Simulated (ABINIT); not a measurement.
# BaF2 (Frankdicksonite): G0W0 with ABINIT, start to end, part 3 of 3

How does a plane-wave GW calculation on BaF2 (Frankdicksonite) run from the first input to the gap?

ABINIT 10.8.3; PBE and many-body steps on it, plane waves. Known limits of the many-body steps: not at the basis limit; screening head approximate.

So far. Step 4 (Empty states on the mesh, 4×4×4 mesh, 114 bands): On this mesh the gap is 6.801 eV. Step 5 (Screening, 4×4×4 mesh, 104 bands, screening to 98 eV): Local fields lower ε∞ by 8 %.

## (6) Self-energy, 4×4×4 mesh, 104 bands, screening to 98 eV

The self-energy is evaluated for the states that the input lists, and the levels follow from it, in one-shot runs by the linearised quasiparticle equation.

This step: G0W0 on PBE with spin-orbit coupling, plane waves, norm-conserving pseudopotentials.

The input, run.abi:

```
acell 3*1.0 Angstrom
rprim 
  0.000000000000 3.100050000000 3.100050000000
  3.100050000000 0.000000000000 3.100050000000
  3.100050000000 3.100050000000 0.000000000000
ntypat 2
znucl 56 9
natom 3
typat 1 2 2
xred 
  0.000000000000 0.000000000000 0.000000000000
  0.250000000000 0.250000000000 0.250000000000
  0.750000000000 0.750000000000 0.750000000000
pp_dirpath "pseudos"
pseudos "Ba.upf, F.upf"
ecut 36
nspinor 2
ngkpt 4 4 4
nshiftk 1
shiftk 0 0 0
kptopt 1
chksymbreak 0
istwfk *1
occopt 1
irdwfk 1
optdriver 4
nband 104
gwcalctyp 0
ecutsigx 36
symsigma 0
nkptgw 2
kptgw 
  -0.2500000000 0.2500000000 0.0000000000
  0.0000000000 0.0000000000 0.0000000000
bdgw 
  21 28
  21 30
ecuteps 3.6
irdscr 1
ppmodel 1
indata_prefix "in"
outdata_prefix "out"
tmpdata_prefix "tmp"
```

The run is started by

```sh
$ OMP_NUM_THREADS=1 mpirun -n 4 abinit run.abi > log
```

Numbers of over 12 decimals in the logs are rounded to 6 here.

What it wrote:

```text
.Version 10.8.3 of ABINIT. v10.8.2 released Aug 2026.

 Symmetries : space group Fm -3 m (#225); Bravais cF (face-center cubic)
[... echo of the input left out ...]
== DATASET  1 ==================================================================
-   mpi_nproc: 4, omp_nthreads: 1 (-1 if OMP is not activated)

--- !DatasetInfo
iteration_state: {dtset: 1, }
dimensions: {natom: 3, nkpt: 8, mband: 104, nsppol: 1, nspinor: 2, nspden: 1, mpw: 4184, }
cutoff_energies: {ecut:  36.0, pawecutdg:  -1.0, }
electrons: {nelect:   2.40000000E+01, charge:   0.00000000E+00, occopt:   1.00000000E+00, tsmear:   1.00000000E-02, }

 SIGMA: Calculation of the GW corrections

 Based on a program developped by R.W. Godby, V. Olevano, G. Onida, and L. Reining.
 Incorporated in ABINIT by V. Olevano, G.-M. Rignanese, and M. Torrent.
.Using double precision arithmetic ; gwpc =  8

[... cell and pseudopotentials left out ...]
--------------------------------------------------------------------------------

 ==== K-mesh for the wavefunctions ====
 Number of points in the irreducible wedge :     8
[... list of points left out ...]
 Together with 48 symmetry operations and time-reversal symmetry
 yields    64 points in the full Brillouin Zone.

 ==== Q-mesh for screening function ====
 Number of points in the irreducible wedge :     8
[... list of points left out ...]
 Together with 48 symmetry operations and time-reversal symmetry
 yields    64 points in the full Brillouin Zone.

 vcoul_init : cutoff-mode = AUXILIARY_FUNCTION
 q-points for optical limit:   1
     1)      0.000010    0.000020    0.000030
 setmesh: FFT mesh size selected  =    45x   45x   45
          total number of points  =        91125

 Number of electrons calculated from density =   24.0000; Expected =   24.0000
 average of density, n =  0.059687
 r_s =    1.5874
 omega_plasma =   23.5665 [eV]

 === KS Band Gaps ===
  >>>> For spin  1
   Minimum direct gap =   6.8574 [eV], located at k-point      :   0.0000  0.0000  0.0000
   Fundamental gap    =   6.8014 [eV], Top of valence bands at :  -0.2500  0.2500  0.0000
                                       Bottom of conduction at :   0.0000  0.0000  0.0000
 SIGMA fundamental parameters:
 PLASMON POLE MODEL  1
 number of plane-waves for SigmaX                 4111
 number of plane-waves for SigmaC and W            137
 number of plane-waves for wavefunctions          4111
 number of bands                                   104
 number of independent spin polarizations            1
 number of spinorial components                      2
 number of k-points in IBZ                           8
 number of q-points in IBZ                           8
 number of symmetry operations                      48
 number of k-points in BZ                           64
 number of q-points in BZ                           64
 number of frequencies for dSigma/dE                 9
 frequency step for dSigma/dE [eV]                0.25
 number of omega for Sigma on real axis              0
 max omega for Sigma on real axis  [eV]           0.00
 zcut for avoiding poles [eV]                     0.10

 EPSILON^-1 parameters (SCR file):
 dimension of the eps^-1 matrix on file            137
 dimension of the eps^-1 matrix used               137
 number of plane-waves for wavefunctions          4111
 number of bands                                   104
 number of q-points in IBZ                           8
 number of frequencies                               2
 number of real frequencies                          1
 number of imag frequencies                          1

 matrix elements of self-energy operator (all in [eV])

 Perturbative Calculation

--- !SelfEnergy_ee
iteration_state: {dtset: 1, }
kpoint     : [  -0.250,    0.250,    0.000, ]
spin       : 1
KS_gap     :    8.207
QP_gap     :   11.083
Delta_QP_KS:    2.876
data: !SigmaeeData |
     Band     E0 <VxcDFT>   SigX SigC(E0)      Z dSigC/dE  Sig(E)    E-E0       E
       21   0.418 -21.249 -28.523   5.135   0.797  -0.255 -22.953  -1.704  -1.286
       22   0.418 -21.249 -28.523   5.135   0.797  -0.255 -22.953  -1.704  -1.286
       23   0.757 -22.168 -29.490   5.283   0.795  -0.258 -23.789  -1.621  -0.864
       24   0.757 -22.168 -29.490   5.283   0.795  -0.258 -23.789  -1.621  -0.864
       25   8.963  -8.753  -4.612  -2.714   0.880  -0.136  -7.497   1.256  10.219
       26   8.963  -8.753  -4.612  -2.714   0.880  -0.136  -7.497   1.256  10.219
       27   9.963 -10.425  -5.472  -2.869   0.874  -0.144  -8.604   1.821  11.784
       28   9.963 -10.425  -5.472  -2.869   0.874  -0.144  -8.604   1.821  11.784

--- !SelfEnergy_ee
iteration_state: {dtset: 1, }
kpoint     : [   0.000,    0.000,    0.000, ]
spin       : 1
KS_gap     :    6.857
QP_gap     :    9.374
Delta_QP_KS:    2.517
data: !SigmaeeData |
     Band     E0 <VxcDFT>   SigX SigC(E0)      Z dSigC/dE  Sig(E)    E-E0       E
       21   0.701 -21.991 -29.378   5.300   0.794  -0.259 -23.648  -1.657  -0.956
       22   0.701 -21.991 -29.377   5.300   0.794  -0.259 -23.648  -1.656  -0.956
[...]
26   7.558  -7.498  -3.710  -2.820   0.889  -0.125  -6.638   0.860   8.418
       27   9.986  -9.877  -4.783  -2.999   0.878  -0.139  -8.039   1.838  11.824
       28   9.986  -9.877  -4.782  -3.000   0.878  -0.139  -8.038   1.839  11.825
       29   9.986  -9.877  -4.781  -3.000   0.878  -0.139  -8.038   1.839  11.825
       30   9.986  -9.877  -4.783  -2.999   0.878  -0.139  -8.039   1.838  11.824

== END DATASET(S) ==============================================================
================================================================================

 -outvars: echo values of variables after computation  --------
           etotal      0.0000000000E+00
            nband         104
             nkpt           8
          spgroup         225
 [... the other variables as echoed above ...]

 Calculation completed.
```

It took 1.8 min on 4 MPI ranks of Arm Neoverse V1, shared host; peak memory 1.5 GiB.

This step gave:

| Item | Value |
| --- | --- |
| G0W0 gap on the points computed | 9.282 eV |
| starting gap on the mesh | 6.801 eV |
| k of the valence top | -0.25, 0.25, 0 |
| k of the conduction bottom | 0, 0, 0 |
| Z at the valence top | 0.795 |
| Z at the conduction bottom | 0.889 |
| least direct G0W0 gap on the computed points | 9.374 eV |

The gap on the mesh goes from 6.80 eV to 9.28 eV, a correction of +2.48 eV.

Limits: finite bands, cutoff and mesh; screening head approximate. v1 is the top filled band, c1 the lowest empty one. Levels before and after the correction, in eV, zero at the valence-band top of each column:

|  | conduction bottom | valence top |
| --- | --- | --- |
| Kohn-Sham | 6.80 | 0.00 |
| G0W0 | 9.28 | 0.00 |

|  | level | energy (eV) |
| --- | --- | --- |
| Kohn-Sham | (-0.25 0.25 0) v3 | -0.339 |
| Kohn-Sham | (-0.25 0.25 0) v2-v1 | 0.000 |
| Kohn-Sham | (-0.25 0.25 0) c1-c2 | 8.207 |
| Kohn-Sham | (-0.25 0.25 0) c3 | 9.207 |
| Kohn-Sham | Γ v3-v1 | -0.056 |
| Kohn-Sham | Γ c1-c2 | 6.801 |
| Kohn-Sham | Γ c3 | 9.230 |
| G0W0 | (-0.25 0.25 0) v3 | -0.422 |
| G0W0 | (-0.25 0.25 0) v2-v1 | 0.000 |
| G0W0 | (-0.25 0.25 0) c1-c2 | 11.083 |
| G0W0 | (-0.25 0.25 0) c3 | 12.648 |
| G0W0 | Γ v3-v1 | -0.092 |
| G0W0 | Γ c1-c2 | 9.282 |
| G0W0 | Γ c3 | 12.688 |

## (7) Where the time went

Times are wall times on 4 MPI ranks of Arm Neoverse V1, shared host, good to a factor of about two.

| step | time | share | memory (GiB) |
| --- | --- | --- | --- |
| ground state | 32 s | 9 % | 0.37 |
| bands along the symmetry lines | 52 s | 15 % | 0.41 |
| empty states on the mesh | 66 s | 19 % | 0.44 |
| screening | 96 s | 27 % | 1.7 |
| self-energy | 1.8 min | 30 % | 1.5 |

## (8) Summary of results

* PBE gap: 6.80 eV, indirect
* G0W0 gap on the mesh: 9.28 eV
* GW settings: 4×4×4 mesh, 104 bands, screening to 98 eV, Godby-Needs plasmon pole
* known limits: not at the basis limit; screening head approximate

In words: G0W0 moves the gap on the mesh from 6.80 eV to 9.28 eV (+2.48 eV), with Z of 0.80 and 0.89 at the edges. Local fields lower the RPA ε∞ on this mesh from 2.66 to 2.44. Only 2 of the mesh's irreducible points were corrected, so a valley elsewhere could overtake. Bands and cutoff are finite, so the gap is not at the basis limit. The miss can reach some tenths of an eV and take either sign; the mesh is an error of its own. In the G0W0 run levels were corrected at 2 k points alone, so a gap called «on the mesh» is the least over those, and an edge elsewhere would be missed. The long-wavelength limit of the screening leaves out the non-local commutator, which shifts ε∞.

[Paths, hosts, dates, memory and timing lines, banners, echoed tables and standing remarks are left out of the program output.]

[Logs are printed without paths, hosts, clocks, repeated set-up lines and the standing remarks that a program may print on its own settings, such as how far it seeks lower states.]

[Runs of the session that timed out or met a known fault of the program may be left out.]

[Hosts, paths, dates, database ids (printed as entryN), source tags and the programs' standing remarks are cut or masked in the printed files.]

[G0W0 gaps are taken among the corrected bands and points alone; a level outside them can change the order at an edge.]

[Where the unnamed code stands beside ABINIT at settings called matched, ABINIT's density can come from a denser mesh and the files from another edition; pairs whose starting gaps differed by over 0.03 eV were left out, so agreement reads better than it is.]
